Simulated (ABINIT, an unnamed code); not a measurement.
# CaS (Oldhamite): G0W0 with ABINIT, start to end, part 2 of 3

How does a plane-wave GW calculation on CaS (Oldhamite) run from the first input to the gap?

ABINIT 10.8.3.22 (patched build); LDA and many-body steps on it, plane waves. Known limits of the many-body steps: not at the basis limit; coarse k mesh.

So far. Step 2 (Ground state): The gap is indirect, with the least direct gap 0.82 eV higher.

The database entry behind the starting cell differs from later determinations by our own check (0.1 to 0.3 % short, probably kX units), so it need not match the best structure at ambient conditions.

## 3. Bands along the symmetry lines

Level of this step: DFT, LDA, plane waves, norm-conserving pseudopotentials (ABINIT).

Levels along a band path, at the cheap level, show where the edges lie and whether the meshes to come will hold them.

Input file run.abi:

```
acell 3*1.0 Angstrom
rprim 
  -0.000000000000 2.843000000000 2.843000000000
  2.843000000000 -0.000000000000 2.843000000000
  2.843000000000 2.843000000000 -0.000000000000
ntypat 2
znucl 20 16
natom 2
typat 1 2
xred 
  0.000000000000 0.000000000000 0.000000000000
  0.500000000000 0.500000000000 0.500000000000
pp_dirpath "pseudos"
pseudos "Ca.upf, S.upf"
ecut 30
iscf -2
irdden 1
kptopt 0
nkpt 50
kpt 
  0.00000000 0.00000000 0.00000000
  0.06250000 0.00000000 0.06250000
  0.12500000 0.00000000 0.12500000
  0.18750000 0.00000000 0.18750000
  0.25000000 0.00000000 0.25000000
  0.31250000 0.00000000 0.31250000
  0.37500000 0.00000000 0.37500000
  0.43750000 0.00000000 0.43750000
  0.50000000 0.00000000 0.50000000
  0.51562500 0.03125000 0.51562500
  0.53125000 0.06250000 0.53125000
  0.54687500 0.09375000 0.54687500
  0.56250000 0.12500000 0.56250000
  0.57812500 0.15625000 0.57812500
  0.59375000 0.18750000 0.59375000
  0.60937500 0.21875000 0.60937500
  0.62500000 0.25000000 0.62500000
  0.37500000 0.37500000 0.75000000
  0.32812500 0.32812500 0.65625000
  0.28125000 0.28125000 0.56250000
  0.23437500 0.23437500 0.46875000
  0.18750000 0.18750000 0.37500000
  0.14062500 0.14062500 0.28125000
  0.09375000 0.09375000 0.18750000
  0.04687500 0.04687500 0.09375000
  0.00000000 0.00000000 0.00000000
  0.06250000 0.06250000 0.06250000
  0.12500000 0.12500000 0.12500000
  0.18750000 0.18750000 0.18750000
  0.25000000 0.25000000 0.25000000
  0.31250000 0.31250000 0.31250000
  0.37500000 0.37500000 0.37500000
  0.43750000 0.43750000 0.43750000
  0.50000000 0.50000000 0.50000000
  0.50000000 0.46875000 0.53125000
  0.50000000 0.43750000 0.56250000
  0.50000000 0.40625000 0.59375000
  0.50000000 0.37500000 0.62500000
  0.50000000 0.34375000 0.65625000
  0.50000000 0.31250000 0.68750000
  0.50000000 0.28125000 0.71875000
  0.50000000 0.25000000 0.75000000
  0.50000000 0.21875000 0.71875000
  0.50000000 0.18750000 0.68750000
  0.50000000 0.15625000 0.65625000
  0.50000000 0.12500000 0.62500000
  0.50000000 0.09375000 0.59375000
  0.50000000 0.06250000 0.56250000
  0.50000000 0.03125000 0.53125000
  0.50000000 0.00000000 0.50000000
istwfk *1
nband 15
nbdbuf 2
tolwfr 1e-08
nstep 40
prtwf 0
prtvol 0
indata_prefix "in"
outdata_prefix "out"
tmpdata_prefix "tmp"
```

The run is started by

```
abinit run.abi > log
```

Numbers of over 12 decimals in the logs are rounded to 6 here.

What it wrote:

```text
.Version 10.8.3.22 of ABINIT. v10.8.2 released Aug 2026.

 Symmetries : space group Fm -3 m (#225); Bravais cF (face-center cubic)
[... echo of the input left out ...]
== DATASET  1 ==================================================================
-   mpi_nproc: 1, omp_nthreads: -1 (-1 if OMP is not activated)

--- !DatasetInfo
iteration_state: {dtset: 1, }
dimensions: {natom: 2, nkpt: 50, mband: 15, nsppol: 1, nspinor: 1, nspden: 1, mpw: 2468, }
cutoff_energies: {ecut:  30.0, pawecutdg:  -1.0, }
electrons: {nelect:   1.60000000E+01, charge:   0.00000000E+00, occopt:   1.00000000E+00, tsmear:   1.00000000E-02, }

 Real(R)+Recip(G) space primitive vectors, cartesian coordinates (Bohr,Bohr^-1):
 R(1)=  0.0000000  5.3724914  5.3724914  G(1)= -0.0930667  0.0930667  0.0930667
 R(2)=  5.3724914  0.0000000  5.3724914  G(2)=  0.0930667 -0.0930667  0.0930667
 R(3)=  5.3724914  5.3724914  0.0000000  G(3)=  0.0930667  0.0930667 -0.0930667
 Unit cell volume ucvol=  3.1013957E+02 bohr^3
 Angles (23,13,12)=  6.00000000E+01  6.00000000E+01  6.00000000E+01 degrees

 getcut: wavevector=  0.0000  0.0000  0.0000  ngfft=  40  40  40
         ecut(hartree)=     30.000   => boxcut(ratio)=   2.13522

--- Pseudopotential description ------------------------------------------------
- Ca Generated using ONCVPSP code by D. R. Hamann
- 20.00000  10.00000  180309                  znucl, zion, pspdat
12 -1012 2 -1 1724                            pspcod,pspxc,lmax,lloc,mmax
     nproj     2     2     2
  pspatm : epsatm=   12.51424511
         --- l  ekb(1:nproj) -->
             0   10.026170    0.975458
             1    2.942990    0.445396
             2   -3.490458   -1.115963
 pspatm: atomic psp has been read  and splines computed

- S Generated using ONCVPSP code by D. R. Hamann
- 16.00000   6.00000  180309                  znucl, zion, pspdat
12 -1012 2 -1 1132                            pspcod,pspxc,lmax,lloc,mmax
     nproj     2     2     2
  pspatm : epsatm=    8.64647033
         --- l  ekb(1:nproj) -->
[...]
pspatm: atomic psp has been read  and splines computed

--------------------------------------------------------------------------------

================================================================================
 prteigrs : about to open file out_EIG
 Non-SCF case, kpt    1 (  0.00000  0.00000  0.00000), residuals and eigenvalues=
  4.85E-09  3.24E-09  4.16E-09  8.14E-09  4.16E-09  2.50E-09  4.09E-09  4.04E-09
  5.18E-09  4.55E-09  8.31E-09  6.64E-09  3.25E-09  2.50E-09  1.81E-07
 -1.2798E+00 -5.8954E-01 -5.8954E-01 -5.8954E-01 -2.6881E-01  1.4713E-01
  1.4713E-01  1.4713E-01  2.9054E-01  2.9281E-01  2.9281E-01  2.9281E-01
[...]
Non-SCF case, kpt    2 (  0.06250  0.00000  0.06250), residuals and eigenvalues=
  6.75E-09  2.76E-09  3.79E-09  7.20E-09  7.26E-09  4.92E-09  1.58E-09  5.60E-09
[...]
8.51E-09  5.69E-09  4.54E-09  9.55E-09  5.69E-09  5.10E-09  3.25E-09  2.84E-09
  5.56E-09  6.13E-09  5.64E-09  4.69E-09  6.72E-09  7.33E-09  5.08E-05
[...]
Non-SCF case, kpt   49 (  0.50000  0.03125  0.53125), residuals and eigenvalues=
[...]
Non-SCF case, kpt   50 (  0.50000  0.00000  0.50000), residuals and eigenvalues=
[...]
-1.2792E+00 -5.9439E-01 -5.9146E-01 -5.9146E-01 -2.4523E-01  6.1563E-02
  1.1685E-01  1.1685E-01  2.2581E-01  3.4794E-01  3.5946E-01  3.9082E-01
[...]
--- !ResultsGS
iteration_state: {dtset: 1, }
comment   : Summary of ground state results
lattice_vectors:
- [ -0.0000000,   5.3724914,   5.3724914, ]
- [  5.3724914,  -0.0000000,   5.3724914, ]
- [  5.3724914,   5.3724914,  -0.0000000, ]
lattice_lengths: [   7.59785,    7.59785,    7.59785, ]
lattice_angles: [ 60.000,  60.000,  60.000, ] # degrees, (23, 13, 12)
lattice_volume:   3.1013957E+02
convergence: {deltae:  0.000E+00, res2:  0.000E+00, residm:  9.969E-09, diffor:  0.000E+00, }
etotal    :  -4.98985198E+01
entropy   :   0.00000000E+00
fermie    :   1.47128913E-01
cartesian_stress_tensor: null
pressure_GPa: null
xred      :
- [  0.0000E+00,   0.0000E+00,   0.0000E+00, Ca]
- [  5.0000E-01,   5.0000E-01,   5.0000E-01,  S]
cartesian_forces: null
force_length_stats: {min: null, max: null, mean: null, }

 Integrated electronic density in atomic spheres:
 ------------------------------------------------
 Atom  Sphere_radius  Integrated_density
[...]
================================================================================

 ----iterations are completed or convergence reached----

 Mean square residual over all n,k,spin=   57.253E-10; max=  99.692E-10
 reduced coordinates (array xred) for    2 atoms
       0.000000000000      0.000000000000      0.000000000000
       0.500000000000      0.500000000000      0.500000000000

 cartesian coordinates (angstrom) at end:
    1      0.000000     0.000000     0.000000
    2      2.843000     2.843000     2.843000
 length scales=  1.889726125908  1.889726125908  1.889726125908 bohr
              =  1.000000000000  1.000000000000  1.000000000000 angstroms
 prteigrs : about to open file out_EIG
 Eigenvalues (hartree) for nkpt=  50  k points:
 kpt#   1, nband= 15, wtk=  1.00000, kpt=  0.0000  0.0000  0.0000 (reduced coord)
[...]
kpt#   2, nband= 15, wtk=  1.00000, kpt=  0.0625  0.0000  0.0625 (reduced coord)
[...]
kpt#   3, nband= 15, wtk=  1.00000, kpt=  0.1250  0.0000  0.1250 (reduced coord)
[...]
kpt#  49, nband= 15, wtk=  1.00000, kpt=  0.5000  0.0313  0.5313 (reduced coord)
  -1.27921   -0.59436   -0.59149   -0.59148   -0.24506    0.06184    0.11558    0.11562
   0.22801    0.34907    0.36152    0.38983    0.39083    0.39104    0.51933
 kpt#  50, nband= 15, wtk=  1.00000, kpt=  0.5000  0.0000  0.5000 (reduced coord)
  -1.27921   -0.59439   -0.59146   -0.59146   -0.24523    0.06156    0.11685    0.11685
   0.22581    0.34794    0.35946    0.39082    0.39082    0.39130    0.52050

== END DATASET(S) ==============================================================
================================================================================

 -outvars: echo values of variables after computation  --------
            nband          15
             nkpt          50
          spgroup         225
 [... the other variables as echoed above ...]

 Calculation completed.
```

Numbers from this step:

```yaml
gap: 2.141 eV
k_of_the_valence_top: 0, 0, 0
k_of_the_conduction_bottom: 0.5, 0, 0.5
least_direct_gap: 2.965 eV
```

The gap is 2.141 eV, as in the run before at this level.

The electronic bands at the labelled points (eV, zero at the top of the highest filled band; v1 is the highest filled band, c1 the lowest empty one):

| point | v4 | v3 | v2 | v1 | c1 | c2 | c3 | c4 |
| --- | --- | --- | --- | --- | --- | --- | --- | --- |
| Γ | -11.32 | 0.00 | 0.00 | 0.00 | 3.90 | 3.96 | 3.96 | 3.96 |
| halfway | -10.89 | -2.03 | -0.55 | -0.55 | 2.90 | 4.98 | 5.01 | 5.73 |
| X | -10.68 | -2.33 | -0.82 | -0.82 | 2.14 | 5.46 | 5.78 | 6.63 |
| halfway | -10.64 | -2.27 | -1.22 | -0.90 | 2.56 | 5.74 | 6.16 | 6.51 |
| U | -10.57 | -2.09 | -1.93 | -1.05 | 3.48 | 6.14 | 6.26 | 6.27 |
| jump to K | -10.57 | -2.09 | -1.93 | -1.05 | 3.48 | 6.14 | 6.26 | 6.27 |
| halfway | -10.80 | -2.17 | -0.93 | -0.92 | 4.45 | 4.76 | 5.07 | 5.65 |
| Γ | -11.32 | 0.00 | 0.00 | 0.00 | 3.90 | 3.96 | 3.96 | 3.96 |
| halfway | -10.92 | -1.89 | -0.70 | -0.70 | 4.08 | 4.78 | 4.78 | 6.05 |
| L | -10.48 | -3.19 | -1.20 | -1.20 | 5.02 | 5.90 | 6.03 | 6.03 |
| halfway | -10.52 | -2.71 | -1.54 | -1.20 | 4.80 | 5.12 | 6.27 | 6.61 |
| W | -10.55 | -1.83 | -1.83 | -1.60 | 4.65 | 4.65 | 5.82 | 6.29 |
| halfway | -10.62 | -2.21 | -1.24 | -1.24 | 2.97 | 5.66 | 6.15 | 6.44 |
| X | -10.68 | -2.33 | -0.82 | -0.82 | 2.14 | 5.46 | 5.78 | 6.63 |

The electronic bands as a text plot (rows in eV, shown from -8.0 to 4.6 only):

```
    4.3 |++++              +    ++++++++++++++++           +
    3.8 |++++                      +++++++++                +
    3.3 |    +           ++
    2.8 |     ++++     ++                                    ++
    2.2 |         +++++                                        ++
    1.7 |
    1.2 |
    0.7 |
    0.1 |**                          ****
   -0.4 | ******                 *****  ****
   -0.9 |  **   *********************    ** *****             ***
   -1.4 |    *         **   **** **        *     *************
   -2.0 |     **         ***    *           *           ******
   -2.5 |       *********  *****             **       ***     ***
   -3.0 |                                      *******
   -3.5 |
   -4.1 |
   -4.6 |
   -5.1 |
   -5.6 |
   -6.2 |
   -6.7 |
   -7.2 |
   -7.7 |
         Γ           X  U|K            Γ         L        W     X
```

## 4. Empty states on the mesh, 4×4×4 mesh, 122 bands

The sums over transitions need many empty states on a uniform mesh; this step solves for them.

Input file run.abi:

```
acell 3*1.0 Angstrom
rprim 
  -0.000000000000 2.843000000000 2.843000000000
  2.843000000000 -0.000000000000 2.843000000000
  2.843000000000 2.843000000000 -0.000000000000
ntypat 2
znucl 20 16
natom 2
typat 1 2
xred 
  0.000000000000 0.000000000000 0.000000000000
  0.500000000000 0.500000000000 0.500000000000
pp_dirpath "pseudos"
pseudos "Ca.upf, S.upf"
ecut 30
ngkpt 4 4 4
nshiftk 1
shiftk 0 0 0
kptopt 1
chksymbreak 0
iscf -2
irdden 1
istwfk *1
nband 122
nbdbuf 10
tolwfr 1e-09
nstep 60
prtvol 0
indata_prefix "in"
outdata_prefix "out"
tmpdata_prefix "tmp"
```

The run is started by

```
abinit run.abi > log
```

What it wrote:

```text
.Version 10.8.3.22 of ABINIT. v10.8.2 released Aug 2026.

 Symmetries : space group Fm -3 m (#225); Bravais cF (face-center cubic)
[... echo of the input left out ...]
== DATASET  1 ==================================================================
-   mpi_nproc: 1, omp_nthreads: -1 (-1 if OMP is not activated)

--- !DatasetInfo
iteration_state: {dtset: 1, }
dimensions: {natom: 2, nkpt: 8, mband: 122, nsppol: 1, nspinor: 1, nspden: 1, mpw: 2468, }
cutoff_energies: {ecut:  30.0, pawecutdg:  -1.0, }
electrons: {nelect:   1.60000000E+01, charge:   0.00000000E+00, occopt:   1.00000000E+00, tsmear:   1.00000000E-02, }

 Real(R)+Recip(G) space primitive vectors, cartesian coordinates (Bohr,Bohr^-1):
 R(1)=  0.0000000  5.3724914  5.3724914  G(1)= -0.0930667  0.0930667  0.0930667
 R(2)=  5.3724914  0.0000000  5.3724914  G(2)=  0.0930667 -0.0930667  0.0930667
 R(3)=  5.3724914  5.3724914  0.0000000  G(3)=  0.0930667  0.0930667 -0.0930667
 Unit cell volume ucvol=  3.1013957E+02 bohr^3
 Angles (23,13,12)=  6.00000000E+01  6.00000000E+01  6.00000000E+01 degrees

 getcut: wavevector=  0.0000  0.0000  0.0000  ngfft=  40  40  40
         ecut(hartree)=     30.000   => boxcut(ratio)=   2.13522

--- Pseudopotential description ------------------------------------------------
- Ca Generated using ONCVPSP code by D. R. Hamann
- 20.00000  10.00000  180309                  znucl, zion, pspdat
12 -1012 2 -1 1724                            pspcod,pspxc,lmax,lloc,mmax
     nproj     2     2     2
  pspatm : epsatm=   12.51424511
         --- l  ekb(1:nproj) -->
             0   10.026170    0.975458
             1    2.942990    0.445396
             2   -3.490458   -1.115963
 pspatm: atomic psp has been read  and splines computed

- S Generated using ONCVPSP code by D. R. Hamann
- 16.00000   6.00000  180309                  znucl, zion, pspdat
12 -1012 2 -1 1132                            pspcod,pspxc,lmax,lloc,mmax
     nproj     2     2     2
  pspatm : epsatm=    8.64647033
         --- l  ekb(1:nproj) -->
[...]
pspatm: atomic psp has been read  and splines computed

--------------------------------------------------------------------------------

================================================================================
 prteigrs : about to open file out_EIG
 Non-SCF case, kpt    1 (  0.00000  0.00000  0.00000), residuals and eigenvalues=
  8.12E-11  7.76E-11  1.01E-10  1.15E-10  5.91E-10  4.52E-11  1.85E-10  3.92E-10
  2.07E-11  2.49E-10  4.11E-10  4.88E-10  3.29E-10  5.25E-10  3.65E-10  2.38E-10
  5.30E-10  7.45E-10  4.07E-11  5.40E-10  2.13E-10  3.26E-10  8.60E-10  3.15E-10
[...]
6.11E-04  1.10E-03
 -1.2798E+00 -5.8954E-01 -5.8954E-01 -5.8954E-01 -2.6881E-01  1.4713E-01
  1.4713E-01  1.4713E-01  2.9054E-01  2.9281E-01  2.9281E-01  2.9281E-01
  3.1628E-01  3.1628E-01  5.3827E-01  6.2585E-01  6.2585E-01  6.2585E-01
[...]
3.2559E+00  3.2559E+00  3.2929E+00  3.2929E+00  3.2929E+00  3.3270E+00
  3.4298E+00  3.4641E+00  3.4641E+00  3.4641E+00  3.5454E+00  3.6635E+00
  3.6640E+00  3.6646E+00
 prteigrs : prtvol=0 or 1, do not print more k-points.

--- !ResultsGS
iteration_state: {dtset: 1, }
comment   : Summary of ground state results
lattice_vectors:
- [ -0.0000000,   5.3724914,   5.3724914, ]
- [  5.3724914,  -0.0000000,   5.3724914, ]
- [  5.3724914,   5.3724914,  -0.0000000, ]
lattice_lengths: [   7.59785,    7.59785,    7.59785, ]
lattice_angles: [ 60.000,  60.000,  60.000, ] # degrees, (23, 13, 12)
lattice_volume:   3.1013957E+02
convergence: {deltae:  0.000E+00, res2:  0.000E+00, residm:  9.969E-10, diffor:  0.000E+00, }
etotal    :  -4.98985198E+01
entropy   :   0.00000000E+00
fermie    :   1.47128913E-01
cartesian_stress_tensor: null
pressure_GPa: null
xred      :
- [  0.0000E+00,   0.0000E+00,   0.0000E+00, Ca]
- [  5.0000E-01,   5.0000E-01,   5.0000E-01,  S]
cartesian_forces: null
force_length_stats: {min: null, max: null, mean: null, }

 Integrated electronic density in atomic spheres:
 ------------------------------------------------
 Atom  Sphere_radius  Integrated_density
[...]
================================================================================

 ----iterations are completed or convergence reached----

 Mean square residual over all n,k,spin=   42.542E-11; max=  99.688E-11
 reduced coordinates (array xred) for    2 atoms
       0.000000000000      0.000000000000      0.000000000000
       0.500000000000      0.500000000000      0.500000000000

 cartesian coordinates (angstrom) at end:
    1      0.000000     0.000000     0.000000
    2      2.843000     2.843000     2.843000
 length scales=  1.889726125908  1.889726125908  1.889726125908 bohr
              =  1.000000000000  1.000000000000  1.000000000000 angstroms
 prteigrs : about to open file out_EIG
 Eigenvalues (hartree) for nkpt=   8  k points:
 kpt#   1, nband=122, wtk=  0.01563, kpt=  0.0000  0.0000  0.0000 (reduced coord)
[...]
3.19024    3.19140    3.19140    3.19140    3.25594    3.25594    3.29288    3.29288
   3.29288    3.32696    3.42977    3.46411    3.46411    3.46411    3.54540    3.66348
   3.66404    3.66463
 prteigrs : prtvol=0 or 1, do not print more k-points.

== END DATASET(S) ==============================================================
================================================================================

 -outvars: echo values of variables after computation  --------
            nband         122
             nkpt           8
          spgroup         225
 [... the other variables as echoed above ...]

 Calculation completed.
```

Numbers from this step:

```
gap                                                           : 2.141 eV
k of the valence top                                          : 0, 0, 0
k of the conduction bottom                                    : 0.5, 0.5, 0
least direct gap                                              : 2.965 eV
k points computed                                             : 8
lowest point of the top converged band, above the valence top : 85.6002 eV
```

On this mesh the gap is 2.141 eV.

## 5. Screening, 4×4×4 mesh, 112 bands, screening to 176.9 eV

The RPA dielectric matrix is built and inverted for each q.

This step: RPA screening on LDA, plane waves, norm-conserving pseudopotentials.

run.abi, as its differences from that of step 4:

```diff
@@ -20,10 +20,11 @@
 chksymbreak 0
-iscf -2
-irdden 1
 istwfk *1
-nband 122
-nbdbuf 10
-tolwfr 1e-09
-nstep 60
-prtvol 0
+occopt 1
+irdwfk 1
+optdriver 3
+nband 112
+ecuteps 6.5
+inclvkb 2
+awtr 1
+symchi 1
 indata_prefix "in"
```

The run is started by

```
abinit run.abi > log
```

What it wrote:

```text
.Version 10.8.3.22 of ABINIT. v10.8.2 released Aug 2026.

 Symmetries : space group Fm -3 m (#225); Bravais cF (face-center cubic)
[... echo of the input left out ...]
== DATASET  1 ==================================================================
-   mpi_nproc: 1, omp_nthreads: -1 (-1 if OMP is not activated)

--- !DatasetInfo
iteration_state: {dtset: 1, }
dimensions: {natom: 2, nkpt: 8, mband: 112, nsppol: 1, nspinor: 1, nspden: 1, mpw: 2468, }
cutoff_energies: {ecut:  30.0, pawecutdg:  -1.0, }
electrons: {nelect:   1.60000000E+01, charge:   0.00000000E+00, occopt:   1.00000000E+00, tsmear:   1.00000000E-02, }

 SCREENING: Calculation of the susceptibility and dielectric matrices

 Based on a program developped by R.W. Godby, V. Olevano, G. Onida, and L. Reining.
 Incorporated in ABINIT by V. Olevano, G.-M. Rignanese, and M. Torrent.
.Using double precision arithmetic ; gwpc =  8

[... cell and pseudopotentials left out ...]
--------------------------------------------------------------------------------

 ==== K-mesh for the wavefunctions ====
 Number of points in the irreducible wedge :     8
[... list of points left out ...]
 Together with 48 symmetry operations and time-reversal symmetry
 yields    64 points in the full Brillouin Zone.

 ==== Q-mesh for the screening function ====
 Number of points in the irreducible wedge :     8
[... list of points left out ...]
 Together with 48 symmetry operations and time-reversal symmetry
 yields    64 points in the full Brillouin Zone.

 setmesh: FFT mesh size selected  =    27x   27x   27
          total number of points  =        19683

 vcoul_init : cutoff-mode = AUXILIARY_FUNCTION
 q-points for optical limit:   1
     1)      0.000010    0.000020    0.000030

- screening: taking advantage of time-reversal symmetry
- Maximum band index for partially occupied states nbvw = 8
- Remaining bands to be divided among processors   nbcw = 104
- Number of bands treated by each node ~104

 Number of electrons calculated from density =   16.0000; Expected =   16.0000
 average of density, n =  0.051590
 r_s =    1.6664
 omega_plasma =   21.9097 [eV]

 calculating chi0 at frequencies [eV] :
  1    0.000000E+00    0.000000E+00
  2    0.000000E+00    2.190973E+01

--------------------------------------------------------------------------------
  q-point number  1        q = ( 0.000000, 0.000000, 0.000000) [r.l.u.]
--------------------------------------------------------------------------------
[... chi0 elements left out ...]
 For q-point:  0.000010 0.000020 0.000030
  dielectric constant =   5.4256
  dielectric constant without local fields =   6.3264

  Average fulfillment of the sum rule on Im[epsilon] for q-point    1 :     74.30  [%]
[... wings left out ...]
  q-point number  2        q = ( 0.250000, 0.000000, 0.000000) [r.l.u.]
--------------------------------------------------------------------------------
[... chi0 elements left out ...]
  Average fulfillment of the sum rule on Im[epsilon] for q-point    2 :     80.22  [%]

 [... 6 further q-points ...]
```

Numbers from this step:

```yaml
eps_infinity_with_local_fields_on_this_mesh_along_the_program_s_q_direction: 5.426
the_same_without_local_fields: 6.326
plasma_frequency: 21.91 eV
plane_waves_in_the_screening_matrix: 259
```

Local fields lower ε∞ by 14 %. On a Γ-centred mesh this coarse the value itself is usually too large, while a short band sum pulls it down.

(Part 2 of 3 ends here.)

[Paths, hosts, dates, memory and timing lines, banners, echoed tables and standing remarks are left out of the program output.]

[Logs are printed without paths, hosts, clocks, repeated set-up lines and the standing remarks that a program may print on its own settings, such as how far it seeks lower states.]

[Runs of the session that timed out or met a known fault of the program may be left out.]

[Hosts, paths, dates, database ids (printed as entryN), source tags and the programs' standing remarks are cut or masked in the printed files.]

[G0W0 gaps are taken among the corrected bands and points alone; a level outside them can change the order at an edge.]

[Where the unnamed code stands beside ABINIT at settings called matched, ABINIT's density can come from a denser mesh and the files from another edition; pairs whose starting gaps differed by over 0.03 eV were left out, so agreement reads better than it is.]
